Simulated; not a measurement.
# Quasiparticle gap of CrPbO4 (Crocoite), part 2 of 2

How far does one-shot GW move the LDA gap of CrPbO4 (Crocoite)?

LDA, then G0W0 on it, plane waves, PAW. Known limits of the many-body steps: finite bands, screening cutoff and k mesh; no spin-orbit coupling in G0W0; no spin polarisation; screening cutoff under 40 eV in some runs.

So far. Step 3 (The LDA band structure): Over mesh and path the gap is 1.750 eV, from k = (-0.500, 0.000, 0.250) to k = (-0.500, 0.000, 0.000). The least direct gap found is 1.834 eV, at k = (-0.500, 0.000, 0.250). Step 4 (One-shot GW): Over all 8 irreducible mesh points the G0W0 gap is 3.471 eV, from k = (-0.500, 0.000, -0.500) to k = (-0.500, 0.000, 0.000). The LDA gap of this run on the mesh is 1.794 eV.

In doubt: masses and optical values from hybrid runs of this build are listed as unsure (in some of the runs), which bears on the screening that GW takes from such a start.

## (5) Spin-orbit coupling

This run has two-component orbitals with spin-orbit coupling.

This step: DFT, LDA with spin-orbit coupling, plane waves, PAW.

The input, input.yaml:

```yaml
crystal:
  lattice:
    - [6.79, 0.0, 0.0]
    - [0.0, 7.43, 0.0]
    - [-5.2586571924, 0.0, 6.9533725059]
  atoms:
    - { symbol: Cr, position: [0.6827455781, 0.1648256637, 0.7987421291] }
    - { symbol: Cr, position: [0.3172544219, 0.6648256637, 0.7012578709] }
    - { symbol: Cr, position: [0.3172544219, 0.8351743363, 0.2012578709] }
    - { symbol: Cr, position: [0.6827455781, 0.3351743363, 0.2987421291] }
    - { symbol: Pb, position: [0.1871410961, 0.1341125341, 0.7842370291] }
    - { symbol: Pb, position: [0.8128589039, 0.6341125341, 0.7157629709] }
    - { symbol: Pb, position: [0.8128589039, 0.8658874659, 0.2157629709] }
    - { symbol: Pb, position: [0.1871410961, 0.3658874659, 0.2842370291] }
    - { symbol: O, position: [0.6494316439, 0.0945511798, 0.9623487129] }
    - { symbol: O, position: [0.3505683561, 0.5945511798, 0.5376512871] }
    - { symbol: O, position: [0.3505683561, 0.9054488202, 0.0376512871] }
    - { symbol: O, position: [0.6494316439, 0.4054488202, 0.4623487129] }
    - { symbol: O, position: [0.8549356126, 0.3467126587, 0.8754310506] }
    - { symbol: O, position: [0.1450643874, 0.8467126587, 0.6245689494] }
    - { symbol: O, position: [0.1450643874, 0.6532873413, 0.1245689494] }
    - { symbol: O, position: [0.8549356126, 0.1532873413, 0.3754310506] }
    - { symbol: O, position: [0.1828208078, 0.5129152685, 0.7454805302] }
    - { symbol: O, position: [0.8171791922, 1.0129152685, 0.7545194698] }
    - { symbol: O, position: [0.8171791922, 0.4870847315, 0.2545194698] }
    - { symbol: O, position: [0.1828208078, -0.0129152685, 0.2454805302] }
    - { symbol: O, position: [0.4038137271, 0.2105375638, 0.6106746281] }
    - { symbol: O, position: [0.5961862729, 0.7105375638, 0.8893253719] }
    - { symbol: O, position: [0.5961862729, 0.7894624362, 0.3893253719] }
    - { symbol: O, position: [0.4038137271, 0.2894624362, 0.1106746281] }
kpoints:
  mp_grid: { grid: [4, 4, 4] }
  band_path:
    path:
      - [0.0, 0.0, 0.0]
      - [0.0, 0.5, 0.0]
      - [0.0, 0.5, 0.5]
      - [0.0, 0.0, 0.5]
      - [-0.5, 0.0, 0.5]
      - [-0.5, 0.5, 0.5]
      - [-0.5, 0.5, 0.0]
      - [-0.5, 0.0, 0.0]
      - [-0.5, 0.0, 0.25]
    npoints: 1
hamiltonian:
  xc: lda
scf:
  occupations: { method: fixed }
  n_extra_bands: 24
magnetization:
  noncollinear: true
  spin_orbit: true
output:
  eigenvalues: true
  forces: true
  stress: true
```

Run with:

```console
dft run input.yaml --threads 24 --pin off --max-ram 82944MiB --backend cuda --events-out ev --progress --plain --runs-dir out --devices 1 --max-vram 78GiB
```

Wall time 4.8 s (1 × NVIDIA GB200 (shared by 2 runs) with 24 threads of Arm Neoverse V2, shared host); peak memory 2.1 GiB; 42 s of CPU time.

Numbers from this step:

- pressure: -3.030 GPa
- gap: 1.677 eV
- valence top at: k = (-0.500, 0.000, 0.250)
- conduction bottom at: Y_2
- least direct gap: 1.760 eV

Over mesh and listed points the gap is 1.677 eV, from k = (-0.500, 0.000, 0.250) to k = (-0.500, 0.000, 0.000). The least direct gap found is 1.760 eV, at k = (-0.500, 0.000, 0.250). LDA+SOC against LDA: 1.677 − 1.750 = −0.073 eV, with the same mesh, set of files (read in its fully relativistic form for the spin-orbit run) and cutoff, and both edges at the same k points. The spin-orbit run sees mesh and listed points alone, so its gap is an upper bound: the coupling can move an edge off these points, and the change over the zone, its sign included where it is small, is not known.

## (6) Side by side

Each gap is the least one over the points named; times are wall times on shared hosts, not benchmarks. A G0W0 time includes the run's own self-consistent start. Runs with listed points see these and the mesh alone, so an edge that moves elsewhere is missed. Rows marked * are further runs, not shown as steps, whose inputs differ from the G0W0 step on the same start in the columns given; solver thresholds can differ too. Rows marked ? have an edge level that the program doubts.

```
     level   mesh       files, cutoff   bands summed, screening                         points  gap (eV)              valence top       conduction bottom  least direct gap (eV)   time
       LDA  4×4×4  soft_2 PAW, 420 eV                         -                  mesh and path     1.750   (-0.500, 0.000, 0.250)  (-0.500, 0.000, 0.000)                  1.834    4 s
   LDA+SOC  4×4×4  soft_2 PAW, 420 eV                         -         mesh and listed points     1.677   (-0.500, 0.000, 0.250)  (-0.500, 0.000, 0.000)                  1.760  4.8 s
 G0W0@LDA*  2×2×2  soft_2 PAW, 420 eV                255, 33 eV  all 8 irreducible mesh points     3.840  (-0.500, 0.000, -0.500)  (-0.500, 0.000, 0.000)                  3.913  4.2 s
G0W0@LDA*?  2×2×2  soft_2 PAW, 420 eV                531, 66 eV  all 8 irreducible mesh points     3.560  (-0.500, 0.000, -0.500)  (-0.500, 0.000, 0.000)                  3.638  7.2 s
  G0W0@LDA  2×2×2  soft_2 PAW, 420 eV              1022, 110 eV  all 8 irreducible mesh points     3.471  (-0.500, 0.000, -0.500)  (-0.500, 0.000, 0.000)                  3.550   16 s
 G0W0@LDA*  2×2×2  soft_2 PAW, 420 eV  531, 66 eV, plasmon pole  all 8 irreducible mesh points     3.675  (-0.500, 0.000, -0.500)  (-0.500, 0.000, 0.000)                  3.752  8.6 s
```

Computed less measured, in eV, for the reports listed at the start; nothing is added to the computed values:

```
                       row  computed (eV)  2.3 eV (2011)
                  LDA, gap          1.750         −0.550
              LDA+SOC, gap          1.677         −0.623
             G0W0@LDA, gap          3.471         +1.171
G0W0@LDA, least direct gap          3.550         +1.250
```

## (7) What came out

```json
{
 "LDA gap over mesh and path": "1.750 eV, from k = (-0.500, 0.000, 0.250) to k = (-0.500, 0.000, 0.000)",
 "G0W0@LDA gap over all 8 irreducible mesh points": "3.471 eV, from k = (-0.500, 0.000, -0.500) to k = (-0.500, 0.000, 0.000)",
 "LDA+SOC gap over mesh and listed points": "1.677 eV",
 "GW settings": "2×2×2 mesh, 918 empty bands, screening to 110 eV",
 "known limits": "finite bands, screening cutoff and k mesh; no spin-orbit coupling in G0W0; no spin polarisation; screening cutoff under 40 eV in some runs"
}
```

What this shows: Over all 8 irreducible mesh points the G0W0 gap is 3.471 eV, from k = (-0.500, 0.000, -0.500) to k = (-0.500, 0.000, 0.000). The LDA gap of this run on the mesh is 1.794 eV. The two states that bound the G0W0 gap lie that far apart at the start, so the correction of the gap is 3.471 − 1.794 = +1.677 eV. The valence state moves by 5.418 − 5.514 = −0.096 eV and the conduction state by 8.890 − 7.308 = +1.582 eV, on the run's own scale; with 255 bands the edge states move by +0.310 and +2.356 eV, so the split between the edges depends on the bands and cutoff. Over mesh and path, LDA puts the valence top at k = (-0.500, 0.000, 0.250), where no G0W0 correction was computed. The G0W0 gap over the whole zone is therefore not known from this run; at its settings it can only be equal to or under the 3.471 eV found, and no correction is carried over from another point. For the start itself the gap is 1.750 eV over mesh and path and 1.794 eV on the mesh of the G0W0 run, in runs that differ in mesh (4×4×4 and 2×2×2). From 255 bands and 33 eV to 1022 bands and 110 eV the gap moves by 3.471 − 3.840 = −0.369 eV (rung by rung 3.840, 3.560, 3.471 eV); bands and screening cutoff rise together, so their parts are not told apart. An edge row is in doubt in the run with 531 bands, so no limit is drawn and it is not known. With the plasmon pole model in place of the contour deformation model and all else as in the G0W0@LDA row with 531 bands, the gap differs by 3.675 − 3.560 = +0.115 eV. The program doubts an edge level of G0W0@LDA with 531 bands (2×2×2, soft_2 PAW). G0W0 on other starts in this series, not shown as steps and not all at these settings: 3.579 eV on r2SCAN (2×2×2, soft_2 PAW, 531 bands, 66 eV) and 3.843 eV on HSE06 (2×2×2, soft_2 PAW, 531 bands, 66 eV). LDA+SOC against LDA: 1.677 − 1.750 = −0.073 eV, with the same mesh, set of files (read in its fully relativistic form for the spin-orbit run) and cutoff, and both edges at the same k points. The spin-orbit run sees mesh and listed points alone, so its gap is an upper bound: the coupling can move an edge off these points, and the change over the zone, its sign included where it is small, is not known. What spin-orbit coupling does to the G0W0 levels was not computed, so no sum with the G0W0 gap is formed. Against experiment, G0W0@LDA at 3.471 eV lies +1.171 eV from 2.3 eV (2011). The differences hold parts that these runs do not separate: finite bands, cutoffs and mesh, points of the zone that were not corrected, the start of G0W0, spin-orbit coupling missing from it, static nuclei, no electron-hole attraction, and what each experiment reads as the gap. How much each gives is not known from the steps shown. For the G0W0 step: the program marks 27 of the 64 corrected levels as in doubt (energies apart), neither edge state among them. The G0W0 runs are scalar-relativistic. The runs have no spin polarisation, and the cell holds Cr; whether a magnetic state lies lower is not shown here. Where d states form a band edge, one-shot GW is known to depend on its start; the orbital character of the edges was not analysed here. No pair of G0W0 runs that differ in the mesh alone is shown (2×2×2 is a supercell whose nearest images lie 14 Å apart), so the error from the mesh is not known here. G0W0@LDA runs of this series with other atomic data on the same mesh, not shown as steps, give 3.438 eV (hard PAW, 930 eV, 547 bands, screening to 66 eV; the table's row with the same empty bands and screening cutoff has 3.560 eV); where bands and cutoffs differ too, the part of the files is not isolated. The program doubts an edge level of G0W0@LDA with 547 bands (2×2×2, hard PAW). A screening cutoff under 40 eV is crude: G0W0@LDA with 255 bands at 33 eV.

[Paths, hosts, dates, memory and timing lines, banners, echoed tables and standing remarks are left out of the program output.]

[Logs are printed without paths, hosts, clocks, repeated set-up lines and the standing remarks that a program may print on its own settings, such as how far it seeks lower states.]

[Runs of the session that timed out or met a known fault of the program may be left out.]

[Cells called generated may have been cut or substituted from an entry of the Crystallography Open Database or the Materials Project.]

[Hosts, paths, dates, database ids (printed as entryN), source tags and the programs' standing remarks are cut or masked in the printed files.]

[Where an RPA ε∞ is given, it is that of the G0W0 mesh and is not shown converged in it. Names of k-points follow the symmetry that the program found, which can be lower than the space group named. Band edges on a path are those of the sampled points; other points can move an edge, and change direct to indirect where valleys lie close.]

[Hybrid gaps are those of their k-mesh and are not shown converged in it.]
